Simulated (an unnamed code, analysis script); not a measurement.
# MnPt: exchange couplings from two spin spirals and the energy of a third

MnPt is used as the antiferromagnetic pinning layer in magnetic read heads and sensors. Atomistic models of such a layer need exchange couplings between Mn atoms, whereas an electronic-structure calculation delivers total energies. Spin spirals connect the two. Here two spiral energies fix a two-shell model, and the model then has to predict a spiral it has not seen, with wave vector $q_C=(1/4,1/4,0)$.

## From spiral energies to couplings

Each Mn atom is given a moment of fixed length along a unit vector $\mathbf e_i$, and only pair couplings are kept:

$$E=-\sum_{i\neq j}J_{ij}\,\mathbf e_i\cdot\mathbf e_j .$$

Each pair is counted twice, and $J>0$ favours parallel moments. The Pt atoms have no variables of their own, so their polarisation is absorbed into the Mn–Mn couplings.

In a spiral of cone angle $\theta$ the moments are

$$\mathbf e_i=(\sin\theta\cos\mathbf q\cdot\mathbf R_i,\ \sin\theta\sin\mathbf q\cdot\mathbf R_i,\ \cos\theta),$$

so that $\mathbf e_i\cdot\mathbf e_j=\cos^2\theta+\sin^2\theta\cos\mathbf q\cdot\mathbf R_{ij}$. With $J(\mathbf q)=\sum_j J_{0j}\cos\mathbf q\cdot\mathbf R_{0j}$, the energy per Mn atom relative to the ferromagnet is

$$\Delta E(\mathbf q)=\sin^2\theta\,[J(0)-J(\mathbf q)]=\sin^2\theta\sum_n J_n f_n(\mathbf q),$$

where $f_n(\mathbf q)$ is the sum of $1-\cos\mathbf q\cdot\mathbf R$ over shell $n$. The last approximation is to cut the sum after the second shell.

| quantity | symbol | value | unit | origin |
| --- | --- | --- | --- | --- |
| E(q_A) − E(0) per Mn atom | $\Delta E_A$ | −199.2 | meV | computed [1] |
| E(q_B) − E(0) per Mn atom | $\Delta E_B$ | −45.68 | meV | computed [1] |
| cone angle of the spiral | $\theta$ | 90 | degrees | set in the calculation |

[1] Computed: unnamed code, LDA, k mesh 16×16×12, smearing 0.05 eV, self-consistent spin spirals (generalised Bloch theorem), no spin-orbit coupling.

Constants: $k_B$ = 8.6173×10⁻⁵ eV/K.

Both energies come from self-consistent spiral calculations in the local density approximation (LDA), without spin-orbit coupling. The lattice sums follow from the geometry of the cell alone.

Lattice sums f_n(q) = Σ over the shell of [1 − cos(q·R)]; q in units of the primitive reciprocal lattice (from the cell):

| point | q | f_1 (4 at 2.83 Å) | f_2 (2 at 3.66 Å) | f_3 (4 at 4.00 Å) |
| --- | --- | --- | --- | --- |
| A | (0, 3/8, 0) | 3.414 | 0 | 6.828 |
| B | (0, 0, 1/3) | 0 | 3.000 | 0 |
| C | (1/4, 1/4, 0) | 4.000 | 0 | 4.000 |

## The two couplings

The spirals are flat, so $\sin^2 90^\circ=1.000$. The determinant of the two linear equations is

$$D=f_1(A)f_2(B)-f_2(A)f_1(B)=3.414\times3.000-0\times0=10.24 .$$

The nearest shell, in the basal plane, gives

$$J_1=\frac{\Delta E_A f_2(B)-\Delta E_B f_2(A)}{\sin^2\theta\,D}=\frac{(-199.2)\times3.000-0}{1.000\times10.24}=\frac{-597.6}{10.24}=-58.36\ \text{meV}.$$

The second shell, along the $c$ axis, gives

$$J_2=\frac{\Delta E_B f_1(A)-\Delta E_A f_1(B)}{\sin^2\theta\,D}=\frac{(-45.68)\times3.414-0}{1.000\times10.24}=\frac{-156.0}{10.24}=-15.23\ \text{meV}.$$

The zeros in the lattice sums mean that spiral A alone determines $J_1$ and spiral B alone determines $J_2$.

## The third spiral

At $q_C$ the moments along $c$ are parallel and $J_2$ drops out:

$$\Delta E_C=\sin^2\theta\,[J_1f_1(C)+J_2f_2(C)]=1.000\times[(-58.36)\times4.000+0]=-233.4\ \text{meV per Mn}.$$

## The Curie–Weiss temperature

In classical mean-field theory $k_B\theta_{CW}=\tfrac23J(0)$. With four neighbours in the first shell and two in the second,

$$J(0)=4\times(-58.36)+2\times(-15.23)=-233.4-30.46=-263.9\ \text{meV},$$

$$\theta_{CW}=\frac{2\times(-263.9)\times10^{-3}\ \text{eV}}{3\times8.6173\times10^{-5}\ \text{eV/K}}=-2040\ \text{K}.$$

| step | symbol | value | unit |
| --- | --- | --- | --- |
| sin²θ | $\sin^2\theta$ | 1.000 | – |
| determinant | $D$ | 10.24 | – |
| nearest-shell coupling | $J_1$ | −58.36 | meV |
| second-shell coupling | $J_2$ | −15.23 | meV |
| predicted E(q_C) − E(0) | $\Delta E_C$ | −233.4 | meV |
| Curie-Weiss temperature, classical spins | $\theta_{CW}$ | −2040 | K |

## What the fitted couplings contain

Let $j_n$ be the couplings of a model with more shells. The third shell is the in-plane diagonal. The fourth has eight atoms, one step sideways and one step along $c$, at about 4.6 Å. Summing $1-\cos\mathbf q\cdot\mathbf R$ over these shells at A and B shows what the fit has measured:

$$J_1=j_1+2j_3+2j_4,\qquad J_2=j_2+4j_4 .$$

At C the same sums give $\Delta E_C=4j_1+4j_3+8j_4$, or

$$\Delta E_C=4J_1-4j_3 .$$

The fourth shell therefore does no harm to the prediction, while the third enters directly.

The known magnetic order of MnPt limits $j_3$ from one side. Neighbouring Mn moments in the basal plane are antiparallel, in a checkerboard, and moments along $c$ are parallel. In the four-shell model the checkerboard has energy $8J_1-16j_3$, and the striped order at $(0,1/2,0)$ has $4J_1$. The checkerboard lies lower only if $j_3>J_1/4$, which requires $\Delta E_C<4J_1-J_1$, that is, below $-233.4+58.36=-175.0$ meV.

The stacking exposes a failure of the two-shell model. Its negative $J_2$ would make moments along $c$ antiparallel, contrary to the observed order. With four shells, parallel stacking of the checkerboard requires $j_2>4j_4$, hence $8j_4<J_2$. The coupling $j_4$ must then be antiferromagnetic, and the fit has put its effect into $J_2$.

This also affects the Curie–Weiss temperature, because the fitted $J(0)$ counts the third and fourth shells twice. Removing the excess of the fourth shell alone makes $J(0)$ less negative by at least 15 meV, or roughly 100 K in $\theta_{CW}$. The value of $-2040$ K belongs to the two-shell model and is not a firm estimate for the material.

## Committed value

The main doubt is $j_3$. A size of up to about 10 meV, of either sign, is a reasonable guess for a metal with a nearest-shell coupling this strong, and it moves $\Delta E_C$ by 40 meV.

Terms beyond the pair form could add to this. The two input energies fix neither effect, so the worked value is not shifted.

**$E(q_C)-E(0)=-233$ meV per Mn atom, with an error bar of ±40 meV.**

The error bar refers to a self-consistent spiral calculation in the same LDA setting; it doesn't include the error of the LDA itself.

## Against the full calculation

| quantity | estimate | reference | unit | estimate less reference |
| --- | --- | --- | --- | --- |
| E(q_C) − E(0) per Mn atom | −233.4 | −202.8 (a) | meV | −30.6 (−15.1 %) |

(a) Full calculation, as in [1].

The reference lies inside the ±40 meV bar, but the miss of 30.6 meV uses up most of it. A harder test is the step from spiral A, which was an input, to spiral C. The model made C lower than A by 34.2 meV; the full calculation makes it lower by only 3.6 meV. The negative sign, which says that the parallel state is unstable towards this spiral, was already in the inputs.

Fit and reference share the functional and the settings, so the miss belongs chiefly to the model. If the third shell alone is to blame, $\Delta E_C=4J_1-4j_3$ gives $j_3$ of about −8 meV. That is within the size allowed earlier. A three-shell fit to fully calculated spirals along a whole path of wave vectors gives about −7 meV, so an antiparallel diagonal coupling accounts for most of the miss. The Mn moment changes its length by only about 1 % among these spirals, so rigid moments are a good approximation here.

The two inputs could not reveal this coupling. At A the lattice sum of the third shell is twice that of the first, and the fit took the whole effect into $J_1$. At C the two sums are equal, so $J_1$ carries too much of the third shell there and the predicted energy comes out too low.

## What remains of the model

$J_1$ and $J_2$ are effective numbers for the spirals that fixed them, not the couplings of two real shells. The Curie–Weiss temperature suffers too. The excess of the third shell in $J(0)$ is $4j_3$, close to the size of the miss. Removing it makes $\theta_{CW}$ less negative by a further 200 K or so, on top of the fourth-shell correction. The cell is a measured one, not relaxed, with the starting structure taken from the Crystallography Open Database; the couplings hold for that cell.

A neighbouring quantity is the energy of spirals A and C at a small cone angle. For rigid moments with pair couplings, both energies shrink as $\sin^2\theta$ and their ratio stays fixed, however many shells there are. A changed ratio would point to terms beyond pairs or to moments that change length; an unchanged one would support the pair form.

Measured cost of this study's runs, whether or not they are used above (unnamed code, SCF, from a saved state, LDA, spin spiral, MnPt, 2 atoms, k-mesh 16×16×12, cutoff 420 eV): 12 runs, 85 s to 6.5 min each, on 1 thread of Arm Neoverse V2, shared host.

Each time is that of one step. Some steps read the files of earlier runs, which need not all be listed here.
